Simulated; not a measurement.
# How well the gap of SiO2 (P4_32_12) can be computed, part 3 of 3

Aim: a best estimate of the quasiparticle gap of SiO2 (P4_32_12), with each correction and its cost laid out.

Density functionals, hybrids, G0W0, plane waves, PAW. Known limits of the many-body steps: not at the basis limit; coarse k mesh.

So far. Step 10 (G0W0@HSE06, 4×4×2 mesh, 400 empty bands, screening to …): Against the run with 4×4×2 mesh, 400 empty bands, screening to 108 eV, PAW set soft_1 files on LDA, the gap moves by +0.85 eV, while the start moved by +2.07 eV. Step 11 (G0W0@LDA, 4×4×2 mesh, 400 empty bands, screening to 108 …): Against the run with 4×4×2 mesh, 400 empty bands, screening to 108 eV, PAW set soft_1 files, the gap moves by −0.02 eV.

In doubt: masses and optical values from hybrid runs of this build are listed as unsure (steps 10, 13), which bears on the screening that GW takes from such a start.

### 12. G0W0@LDA, 4×4×2 mesh, 400 empty bands, screening to 108 eV, hard PAW files

Other atomic data (hard PAW) test the pseudisation: the cutoff goes from 420 to 930 eV, with the same valence electrons.

This step: G0W0 on LDA, plane waves, PAW.

input.yaml

```yaml
crystal:
  lattice:
    - [4.9329, 0.0, 0.0]
    - [0.0, 4.9329, 0.0]
    - [0.0, 0.0, 6.4645]
  atoms:
    - { symbol: Si, position: [0.817705, 0.817705, 0.5] }
    - { symbol: Si, position: [0.682295, 0.317705, 0.25] }
    - { symbol: Si, position: [0.182295, 0.182295, 0.0] }
    - { symbol: Si, position: [0.317705, 0.682295, 0.75] }
    - { symbol: O, position: [0.26834, 0.36457, 0.80193] }
    - { symbol: O, position: [0.13543, 0.76834, 0.55193] }
    - { symbol: O, position: [0.73166, 0.63543, 0.30193] }
    - { symbol: O, position: [0.86457, 0.23166, 0.05193] }
    - { symbol: O, position: [0.76834, 0.13543, 0.44807] }
    - { symbol: O, position: [0.63543, 0.73166, 0.69807] }
    - { symbol: O, position: [0.23166, 0.86457, 0.94807] }
    - { symbol: O, position: [0.36457, 0.26834, 0.19807] }
kpoints:
  mp_grid: { grid: [4, 4, 2] }
hamiltonian:
  xc: lda
  pseudopotentials: { kind: paw, source: dft }
scf:
  occupations: { method: fixed }
gw:
  n_empty_bands: 400
  ecut_chi: 108
  qp_bands: [v4, c4]
  qp_kpoints: band_edges
  screening: { model: contour_deformation }
```

Run with:

```
dft run input.yaml --threads 3 --pin off --max-ram 92160MiB --backend cuda --events-out ev --progress --plain --runs-dir out --devices 1 --max-vram 13GiB
```

Numbers of over 12 decimals in the logs are rounded to 6 here.

Log:

```text
GPUs: using 1 of 1 available (devices: 1).
[...]
GPU FFT provider: cuFFT
GPU libraries: cuBLAS 13.8.2, cuFFT 12.4.0, cuSOLVER 12.3.4
Crystal: 12 atoms, lattice volume = 157.304 Å³
Basis set: ecut = 930 eV, 10137 PW (Γ)
Bands: 44, of which v1, the nominal top of the filled ones, is band 32 counted from 1 (31 counted from 0)
Symmetry: 8 space group operations
[...]
k-points: 12 of 32
[...]
0    36     11.0096    -5.8841    -4.0665   -11.9095  0.8577    12.9942    12.9684  root
[...]
11    33     10.6933    -8.2489    -3.9493   -14.1931  0.8473    12.7162    12.6881  root
    11    34     10.6933    -8.2489    -3.9493   -14.1931  0.8473    12.7162    12.6881  root
    11    35     10.6933    -8.2489    -3.9493   -14.1931  0.8473    12.7162    12.6881  root
    11    36     10.6933    -8.2489    -3.9493   -14.1931  0.8473    12.7162    12.6881  root
[key lines of the parts left out:]
SCF converged after 8 iterations
Free energy (F): -6890.435604 eV
Fermi energy:    1.884971 eV
```

The job ended after 30 s (1 × NVIDIA H100 80GB HBM3 (shared by 6 runs) with 3 threads of AMD EPYC 7R13 (Zen 3), shared host; peak memory 2.4 GiB; 36 s of CPU time).

Numbers from this step:

| Item | Value |
| --- | --- |
| bands summed | 432 |
| RPA ε∞ on this mesh (eigenvalues) | 2.332, 2.399, 2.399 |
| plane waves in the screening matrix | 387 |
| G0W0 gap on the mesh | 8.517 eV |
| k of the valence top | 0, 0, 0 |
| k of the conduction bottom | 0, 0, 0 |
| starting gap on the mesh | 5.483 eV |
| least direct G0W0 gap on the computed points | 8.517 eV |

Against the run with 4×4×2 mesh, 400 empty bands, screening to 108 eV, PAW set soft_1 files, the gap moves by +0.02 eV.

### 13. G0W0@PBE0, 4×4×2 mesh, 400 empty bands, screening to 108 eV, PAW set soft_1 files

This step: G0W0 on PBE0, plane waves, PAW; PAW set soft_1.

Changes to input.yaml since step 12:

```diff
@@ -21,4 +21,4 @@
 hamiltonian:
-  xc: lda
-  pseudopotentials: { kind: paw, source: dft }
+  xc: pbe0
+  pseudopotentials: { kind: paw, paw: { folder: soft_1 } }
 scf:
```

Log:

```text
GPUs: using 1 of 1 available (devices: 1).
[...]
GPU FFT provider: cuFFT
GPU libraries: cuBLAS 13.8.2, cuFFT 12.4.0, cuSOLVER 12.3.4
Crystal: 12 atoms, lattice volume = 157.304 Å³
Basis set: ecut = 420 eV, 3097 PW (Γ)
Bands: 44, of which v1, the nominal top of the filled ones, is band 32 counted from 1 (31 counted from 0)
Symmetry: 8 space group operations
[...]
k-points: 12 of 32
[...]
0    35     11.9956    -5.9245    -3.4593   -10.2527  0.8881    12.8673    12.8644  root
     0    36     12.6629    -5.7098    -3.4729   -10.0803  0.8887    13.5637    13.5606  root
[...]
11    33     12.3158    -7.5839    -3.3609   -11.9355  0.8818    13.3105    13.3065  root
    11    34     12.3158    -7.5839    -3.3609   -11.9355  0.8818    13.3105    13.3065  root
    11    35     12.3158    -7.5839    -3.3609   -11.9355  0.8818    13.3105    13.3065  root
    11    36     12.3158    -7.5839    -3.3609   -11.9355  0.8818    13.3105    13.3065  root
[key lines of the parts left out:]
Free energy (F): -7098.935116 eV
Fermi energy:    0.458858 eV
```

The job ended after 99 s (1 × NVIDIA H100 80GB HBM3 (shared by 6 runs) with 3 threads; peak memory 1.9 GiB).

This step gave:

```yaml
bands_summed: 432
rpa_eps_infinity_on_this_mesh_eigenvalues: 2.010, 2.051, 2.051
plane_waves_in_the_screening_matrix: 387
g0w0_gap_on_the_mesh: 9.557 eV
k_of_the_valence_top: 0, 0, 0
k_of_the_conduction_bottom: 0, 0, 0
starting_gap_on_the_mesh: 8.315 eV
least_direct_g0w0_gap_on_the_computed_points: 9.557 eV
```

Against the run with 4×4×2 mesh, 400 empty bands, screening to 108 eV, PAW set soft_1 files on HSE06, the gap moves by +0.21 eV, while the start moved by +0.77 eV.

### 14. The ladder

Times are wall times on 1 × NVIDIA H100 80GB HBM3 (shared by 6 runs) with 3 threads of AMD EPYC 7R13 (Zen 3), shared host, good to a factor of about two. G0W0 rows are gaps on the mesh, lowered by the amount that the mesh misses the start's edges, a rough step that assumes the same correction there.

| level | gap (eV) | least direct gap (eV) | time |
| --- | --- | --- | --- |
| LDA | 5.48 | 5.48 | 17 s |
| HSE06 | 7.55 | 7.55 | 29 s |
| PBE0 | 8.32 | 8.32 | 28 s |
| G0W0@LDA (141 empty bands) | 8.36 | - | 11 s |
| G0W0@LDA (400 empty bands) | 8.50 | - | 24 s |
| G0W0@LDA (862 empty bands) | 8.69 | - | 75 s |
| G0W0@LDA (400 empty bands, 2×2×2) | 8.52 | - | 13 s |
| G0W0@HSE06 (400 empty bands) | 9.35 | - | 62 s |
| G0W0@LDA (400 empty bands, plasmon pole) | 8.47 | - | 32 s |
| G0W0@LDA (400 empty bands, hard PAW) | 8.52 | - | 30 s |
| G0W0@PBE0 (400 empty bands) | 9.56 | - | 99 s |

### 15. Adding up the best estimate

| term | eV | running total (eV) |
| --- | --- | --- |
| G0W0 on the mesh, top rung | 8.687 | 8.687 |
| to the limit, by a line in one over the bands through the two top rungs | +0.179 | 8.867 |

Changes that are not added in, each against a run with equal bands and cutoff:

| change | eV |
| --- | --- |
| the coarser 2×2×2 mesh (change of the correction alone) | +0.02 |
| start HSE06 | +0.85 |
| plasmon pole in place of full frequency | −0.02 |
| hard PAW files | +0.02 |
| start PBE0 | +1.06 |

### 16. Summary of results

```
LDA gap                     : 5.48 eV, direct
HSE06                       : 7.55 eV
PBE0                        : 8.32 eV
G0W0, top rung on the mesh  : 8.69 eV
best estimate, G0W0@LDA     : 8.87 eV
GW settings of the top rung : 4×4×2 mesh, 862 empty bands, screening to 180 eV, PAW set soft_1 files
known limits                : one-shot GW, static lattice; coarse k mesh
```

In words: The best estimate for G0W0@LDA is 8.87 eV, direct on the mesh, against 5.48 eV at the start. The pair of rungs below gives a limit −0.28 eV away. Of the changes left open the largest, +1.06 eV, comes from starting at PBE0. Among the functionals PBE0 comes nearest: −0.55 eV from the estimate. The RPA ε∞ on the GW mesh averages 2.4 against 2.4 from perturbation theory, which takes a denser mesh of its own and holds the xc response as well. All runs took 7.5 min, 77 % of it in G0W0. The 4×4×2 mesh is coarse for this cell (its supercell is 13 Å along the shortest edge). The RPA ε∞ on it, from the LDA start, is 2.32 and 2.38; such meshes misread the long-range screening, most where the gap is narrow.

[Paths, hosts, dates, memory and timing lines, banners, echoed tables and standing remarks are left out of the program output.]

[Logs are printed without paths, hosts, clocks, repeated set-up lines and the standing remarks that a program may print on its own settings, such as how far it seeks lower states.]

[Runs of the session that timed out or met a known fault of the program may be left out.]

[Cells called generated may have been cut or substituted from an entry of the Crystallography Open Database or the Materials Project.]

[Hosts, paths, dates, database ids (printed as entryN), source tags and the programs' standing remarks are cut or masked in the printed files.]
